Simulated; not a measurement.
# Al_Zn in ZnS (F-43m), charge +1, part 2 of 2

One charge state (+1) of a substitutional impurity in ZnS (F-43m), run in a cell of 54 host atoms with 1 Zn taken out and 1 Al put in.

Plane-wave PAW DFT, r2SCAN; relaxation and single points of a defect supercell at fixed charge in a uniform background.

So far: The structure; Relaxation, r2SCAN.

## 3. Levels and charges at this geometry

Level of this step: plane-wave PAW DFT, r2SCAN; single point of a charged defect supercell on the structure relaxed with r2SCAN; PAW set soft_1.

The relaxed structure is kept and the sampling changed to a 2×2×2 shifted mesh. This run also reports how far each state near the gap is spread.

The sampling is now a 2×2×2 shifted mesh.

Contents of qp1.point/input.yaml:

```yaml
crystal:
  checkpoint: "../qp1.relax.run"
  host: checkpoint
total_charge: 1
basis:
  ecutwfc: 500
  xc_grid: 2
hamiltonian:
  xc: r2scan
  pseudopotentials: { kind: paw, paw: { folder: soft_1 } }
kpoints:
  mp_grid: { grid: [2, 2, 2], shift: [0.5, 0.5, 0.5] }
scf:
  occupations: { method: fermi_dirac, width: 0.01 }
  max_iter: 80
output:
  forces: true
  eigenvalues: true
  charged_corrections:
    epsilon: 6.09
    static_epsilon: 9.21
    defect_position: [0.666667, 0.333333, 0.666667]
  eigenstates: { localisation: true }
  populations: true
  band_densities: [{ bands: [v1, v1] }, { bands: [c1, c1] }]
  write_density: true
  write_potential: true
  volumetric_format: npy
checkpoint:
  read: "../qp1.relax.run"
  write: "../qp1.point.run"
  compress: false
  write_wavefunctions: false
  write_every: 100000
```

On the command line:

```sh
$ dft run input.yaml --threads 8 --pin off --max-ram 15073MiB --backend cpu --events-out ev --progress --plain --runs-dir out
```

Numbers of over 12 decimals in the logs are rounded to 6 here.

Output:

```text
[...]
crystal.checkpoint: the structure is that of <dir>, a `relax` run, at its step 4: its result, under r2scan at a charge of 1 e; 54 atoms read, 0 with a starting moment; crystal.structure_sha256 for this input is
[...]
Crystal: 54 atoms, lattice volume = 1057.178 Å³
Basis set: ecut = 500 eV, 26813 PW (Γ), exchange–correlation on 180×180×180 points (8 copies of the dense FFT grid, shifted against one another)
Bands: 292, of which v1, the nominal top of the filled ones, is band 238 counted from 1 (237 counted from 0)
Symmetry: 1 space group operations
[...]
k-points: 4 of 8 (time reversal used)
[...]
Stability of the state it starts from, as read at its close in the unpolarized treatment: not read negative (Ritz values of 1 − χ₀K, real part plus size of imaginary part, from 1.0 to 1.1, by its mixing steps under no symmetry)
[...]
SCF iter   7: F=-111525.523081 eV  HF=-111525.523081 eV  |F-HF|=6.82e-9  |Δ(HF+E_count)|=   3.60e-7  Δρ=2.66e-6  dr2=4.52e-8  dr2_τ=1.31e-9  ethr=2.10e-11  ⟨swp⟩=18.0  Hψ=12207  notcnv=0
SCF 1 converged in 7 iterations: F = -111525.523081 eV  dr2 = 4.52e-8
[...]
SCF converged after 7 iterations
Free energy (F): -111525.523081 eV
[...]
Internal energy: -111525.523081 eV  (E = F + TS)
E sigma→0 (E₀):  -111525.523081 eV
Fermi energy:    7.081656 eV
[...]
--- Forces (eV/Å), atoms counted from 1 ---
  atom   1  Zn     0.02483010     0.02259566     0.02256359
  atom   2  S     -0.02658518    -0.00970956    -0.02817152
  [... 19 atoms left out ...]
  atom  22  S     -0.07242832    -0.07477813    -0.06940969
  [... 1 atom left out ...]
  atom  24  S      0.02217347     0.02387272    -0.05601982
  atom  25  Zn     0.01621791     0.01902068     0.03103252
  [... 2 atoms left out ...]
  atom  28  S      0.02230645    -0.06420397     0.02826945
  atom  29  Zn     0.02026481     0.02745278     0.02984449
  [... 5 atoms left out ...]
  atom  35  Zn     0.02190103     0.02796000     0.02768732
  [... 4 atoms left out ...]
  atom  40  S     -0.05761201     0.02360743     0.01916892
  atom  41  Zn     0.02053910     0.02086885     0.02973796
  [... 1 atom left out ...]
  atom  43  Zn     0.01941297     0.01273955     0.02132013
  [... 3 atoms left out ...]
  atom  47  Al     0.01077250     0.01498115     0.00373541
  [... 7 atoms left out ...]
  max |Σ_I F_I| component: 1.73e-3 eV/Å
--- Charged-cell corrections in eV (Makov–Payne, q = +1.000 e, ε = 6.090 of the electrons, 9.210 with the ions) ---
[...]
E_corr1          = +0.335193  (monopole, q²α_M/2εL)
  F Makov-Payne    = n/a  (the rows are of the electrons' constant alone; dft place-levels tells what screens the charge)
[...]
--- Band table (eV) ---
[...]
[... further k-points left out ...]
--- Löwdin populations: 54 sites ---
  site symbol       q [e]
     0     Zn     10.6701
     1      S      7.1219
  [... 19 atoms left out ...]
    21      S      6.8388
  [... 1 atom left out ...]
    23      S      6.8392
    24     Zn     10.6716
  [... 2 atoms left out ...]
    27      S      6.8389
    28     Zn     10.6716
  [... 5 atoms left out ...]
    34     Zn     10.6716
  [... 4 atoms left out ...]
    39      S      6.8390
    40     Zn     10.6715
  [... 1 atom left out ...]
    42     Zn     10.6716
  [... 3 atoms left out ...]
    46     Al      2.4176
  [... 7 atoms left out ...]
  spilling = 0.010375 (of n_electrons = 476.000000)
--- Band densities, each state counted as filled ---
  window                                       electrons  max residual (eV)  cut levels
  bands: [v1, v1]                               2.000000             3.2e-9           1
  bands: [c1, c1]                               2.000000             1.2e-4           0
```

Wall time 83 s (8 threads of Arm Neoverse V2, shared host); peak memory 7.1 GiB; 11 min of CPU time.

Under r2SCAN at a 2×2×2 shifted mesh the largest force component on this structure is 0.07 eV/Å.

From eigenstates.tsv, first k-point; energies on the run's zero. The participation number counts the atoms that a state is spread over, of 54; bands count from 0.

| spin | band | energy (eV) | occupation | participation | largest share on | share |
| --- | --- | --- | --- | --- | --- | --- |
| both | 232 | 4.873 | 2.00 | 35.5 | S26 | 0.04 |
| both | 233 | 4.993 | 2.00 | 37.9 | S14 | 0.05 |
| both | 234 | 5.055 | 2.00 | 40.6 | S16 | 0.04 |
| both | 235 | 5.055 | 2.00 | 40.6 | S32 | 0.04 |
| both | 236 | 5.475 | 2.00 | 37.6 | S18 | 0.04 |
| both | 237 | 5.475 | 2.00 | 37.6 | S50 | 0.04 |
| both | 238 | 8.681 | 0.00 | 52.0 | Al47 | 0.03 |
| both | 239 | 9.338 | 0.00 | 39.2 | Al47 | 0.07 |
| both | 240 | 9.562 | 0.00 | 25.8 | Al47 | 0.11 |
| both | 241 | 9.562 | 0.00 | 25.8 | Al47 | 0.11 |
| both | 242 | 9.583 | 0.00 | 43.6 | Zn11 | 0.03 |

Under r2SCAN at the first k-point of a 2×2×2 shifted mesh, the highest filled state is spread over 38 of 54 atoms, and the lowest empty one, 3.21 eV above it, is spread over 52 of 54 atoms.

Löwdin populations of the atoms near the centre, and their excess over far atoms of the same element, which can also hold differences between inequivalent host sites (the log counts sites from 0):

| atom | distance from the centre (Å) | electrons | excess |
| --- | --- | --- | --- |
| Al47 | 0.01 | 2.418 | - |
| S22 | 2.26 | 6.839 | -0.285 |
| S24 | 2.28 | 6.839 | -0.284 |
| S28 | 2.28 | 6.839 | -0.284 |
| S40 | 2.29 | 6.839 | -0.284 |
| Zn41 | 3.83 | 10.671 | 0.001 |
| Zn29 | 3.83 | 10.672 | 0.001 |
| Zn35 | 3.84 | 10.672 | 0.001 |

Smooth density of the highest filled band in the ac plane at fractional y = 0.333, through the centre, with atoms of Zn and Al within 0.45 Å of it.

Values in units of 1e-2 Å⁻³, 13 rows by 16 columns, each cell a mean:
```
1.0 0.1 0.5 0.5 0.1 0.6 0.1 0.1 0.3 0.1 0.3 0.5 0.2 0.6 0.3 0.1
0.0 0.0 0.4 1.3 0.7 0.1 0.0 0.1 0.5 0.3 0.0 0.0 0.1 0.7 1.2 0.4
0.1 0.0 0.0 0.3 0.5 0.2 0.0 0.0 0.1 0.2 0.1 0.0 0.0 0.1 0.4 0.4
0.2 0.0 0.0 0.0 0.2 0.5 0.0 0.0 0.0 0.0 0.0 0.0 0.0 0.0 0.0 0.4
1.3 0.1 0.2 0.1 0.1 1.4 0.1 0.1 0.2 0.0 0.0 0.0 0.1 0.1 0.0 0.3
0.1 0.1 0.4 0.9 0.4 0.1 0.0 0.1 0.4 0.3 0.1 0.0 0.1 0.3 0.4 0.1
0.0 0.0 0.1 0.6 0.7 0.2 0.0 0.0 0.1 0.3 0.2 0.0 0.0 0.1 0.4 0.2
0.0 0.0 0.0 0.1 0.2 0.1 0.0 0.0 0.0 0.1 0.1 0.0 0.0 0.0 0.0 0.1
1.2 0.1 0.1 0.1 0.3 2.5 0.2 0.2 0.1 0.1 1.3 0.7 0.1 0.2 0.0 0.7
0.2 0.1 0.5 0.7 0.2 0.2 0.2 0.4 0.9 0.3 0.1 0.2 0.2 0.9 0.6 0.1
0.1 0.0 0.2 0.9 0.6 0.1 0.0 0.1 0.6 0.7 0.2 0.0 0.1 0.5 1.1 0.5
0.1 0.0 0.0 0.1 0.2 0.1 0.0 0.0 0.0 0.1 0.1 0.0 0.0 0.0 0.2 0.2
1.1 0.0 0.1 0.0 0.3 1.2 0.0 0.0 0.0 0.1 1.2 0.3 0.1 0.1 0.0 1.0
```
Columns run along a (11.4 Å), rows up along c (11.4 Å). Atoms in or near the plane, at fractional coordinates: Zn at (0.00, 0.00), Zn at (0.00, 0.33), Zn at (0.00, 0.67), Zn at (0.33, 0.00), Zn at (0.33, 0.33), Zn at (0.33, 0.67), Zn at (0.67, 0.00), Zn at (0.67, 0.33), Al at (0.67, 0.67).

Smooth density of the lowest empty band in the ac plane at fractional y = 0.333, through the centre, with atoms of Zn and Al within 0.45 Å of it.

Values in units of 1e-2 Å⁻³, 13 rows by 16 columns, each cell a mean:
```
0.3 0.1 0.1 0.1 0.1 0.4 0.4 0.2 0.2 0.1 0.2 0.2 0.1 0.1 0.1 0.1
0.2 0.2 0.1 0.1 0.2 0.1 0.2 0.2 0.6 0.5 0.1 0.2 0.2 0.1 0.2 0.1
0.2 0.3 0.2 0.2 0.1 0.1 0.2 0.4 0.6 0.5 0.5 0.7 0.5 0.2 0.1 0.1
0.3 0.3 0.2 0.2 0.2 0.3 0.2 0.3 0.7 0.9 0.7 1.5 0.9 0.4 0.2 0.2
0.6 0.2 0.1 0.2 0.2 0.8 0.2 0.1 0.3 0.4 0.2 0.6 0.8 0.3 0.1 0.2
0.2 0.2 0.1 0.3 0.2 0.2 0.3 0.2 0.2 0.3 0.4 0.9 0.7 0.6 0.5 0.1
0.3 0.3 0.2 0.1 0.1 0.2 0.2 0.2 0.2 0.1 0.2 0.5 0.6 0.4 0.3 0.2
0.7 0.5 0.3 0.2 0.1 0.2 0.2 0.2 0.3 0.2 0.1 0.2 0.3 0.2 0.2 0.4
1.2 0.6 0.3 0.1 0.1 0.6 0.2 0.2 0.2 0.2 0.7 0.4 0.1 0.1 0.1 0.5
0.2 0.3 0.2 0.4 0.1 0.1 0.1 0.1 0.2 0.2 0.2 0.2 0.1 0.1 0.2 0.1
0.2 0.2 0.3 0.6 0.3 0.2 0.2 0.2 0.1 0.2 0.1 0.2 0.2 0.2 0.1 0.1
0.2 0.2 0.2 0.2 0.2 0.5 0.5 0.3 0.2 0.1 0.2 0.3 0.3 0.2 0.2 0.1
0.4 0.2 0.2 0.2 0.3 1.1 0.7 0.5 0.3 0.2 0.5 0.3 0.2 0.2 0.2 0.3
```
Columns run along a (11.4 Å), rows up along c (11.4 Å). Atoms in or near the plane, at fractional coordinates: Zn at (0.00, 0.00), Zn at (0.00, 0.33), Zn at (0.00, 0.67), Zn at (0.33, 0.00), Zn at (0.33, 0.33), Zn at (0.33, 0.67), Zn at (0.67, 0.00), Zn at (0.67, 0.33), Al at (0.67, 0.67).

Electrostatic potential energy in the ac plane at fractional y = 0.333, through the centre, with atoms of Zn and Al within 0.45 Å of it. With pseudopotentials it is smooth inside the atoms' cores, unlike the true potential.

Values in eV, 13 rows by 16 columns, each cell a mean:
```
-40 -11   5   2  -5 -36 -22   5   2   2 -24 -36  -1   3   2 -14
  6   6   6  -6  -1   6   6   7  -3  -8   5   5   7   3  -8   3
  9  10  10   7   4   7  10  10   7   2   4   9  10   9   5   4
-21   6  10   5 -26 -29   2   9   7  -6  -3  -2   8   9   0 -33
-50 -11   7   5 -16 -51 -24   6   4  -1   0  -2   0   5   4 -27
 -3   1   4  -8   0  -1  -1   6  -5  -7   1  -3   2  -2  -9   3
  9  10   9   4   3   8  10  10   7   1   6   9   9   8   2   5
 -1   9  10   6 -11  -9   7  10   8  -2 -12   4  10   9   3 -13
-48  -4   8   6 -25 -55 -19   8   8  -8 -52 -37   4   8   2 -42
-24  -7   4  -4   1 -17 -14   5  -2   0 -10 -24   0   1  -3  -3
  8   8   8  -1   0   8   9   9   3  -3   6   8   9   6  -3   4
  6  10  10   7  -1   3   9  10   9   2  -1   8  10  10   5  -1
-36   2   9   5 -32 -45  -7   9   8 -11 -49 -25   7   9   0 -42
```
Columns run along a (11.4 Å; values clipped at the 3rd and 97th percentile), rows up along c (11.4 Å). Atoms in or near the plane, at fractional coordinates: Zn at (0.00, 0.00), Zn at (0.00, 0.33), Zn at (0.00, 0.67), Zn at (0.33, 0.00), Zn at (0.33, 0.33), Zn at (0.33, 0.67), Zn at (0.67, 0.00), Zn at (0.67, 0.33), Al at (0.67, 0.67).

From the caveats of place-levels on the r2SCAN run of this state at a 2×2×2 shifted mesh, each cut to its opening words:

- charge +1: it parts from the run at its places by a charge that spreads by about 2.8 Å along one vector (1.6 Å or more is wide), by its potential at epsilon 6.09, taken [...]
- charge +1: its alignment with the host at atomic sites is doubtful: the mean over the far sites moves by -0.0654 eV from their farther parts to their nearer, more than [...]

## 4. What came out

```
charge                                                                 : +1
total moment                                                           : none, the run has no spin polarisation
energy gained in the first finished relaxation of this state as set up : 0.85 eV, from the randomly displaced start
largest displacement from the ideal sites                              : 0.07 Å
neighbours of Al47                                                     : S 2.27, S 2.28, S 2.28, S 2.28, Zn 3.83, Zn 3.83, Zn 3.83, Zn 3.84, Zn 3.84, Zn 3.84, Zn 3.84, Zn 3.84, Zn 3.84, Zn 3.84 Å
move of Al47 off its site                                              : 0.01 Å
highest filled state at the first k-point                              : spread over 38 of 54 atoms
lowest empty state at the first k-point                                : 3.21 eV above it, spread over 52 of 54 atoms
```

**Reading.** At charge +1 the cell relaxes by 0.85 eV from its start (a figure that depends in part on that start) in its first finished relaxation; after the last one (r2SCAN) atoms stand up to 0.07 Å from the ideal sites; at the first k-point the highest filled state is spread over 38 of 54 atoms and the lowest empty one lies 3.21 eV above it. place-levels (r2SCAN) holds charge +1 at 0 μB, and puts (+1/0) at 2.70 eV (with band filling) (no change of the lowest state) above the valence top, with a gap of 2.70 eV. The energy fell by 0.854 eV from the randomly displaced start; against the sites as typed, S22 ends farthest off, by 0.07 Å, once the mean shift is taken out. Against a neutral run at the same places, place-levels reads the difference in charge as wide (2.83 Å where it is widest against the cell, wide from 1.62 Å); the carrier so read can be that of either run. Keep in mind: r2SCAN makes the gap too small and tends to spread out bound carriers.

[Logs are printed without paths, hosts, clocks, repeated set-up lines and the standing remarks that a program may print on its own settings, such as how far it seeks lower states.]

[Hosts, paths, dates, database ids (printed as entryN), source tags and the programs' standing remarks are cut or masked in the printed files.]

[A defect's name tells the site on which it was built; relaxed atoms can leave that site.]

[For some hosts the program warned that the k-mesh of the response run may be too coarse for force constants and the static dielectric constant; such warnings are not shown here.]
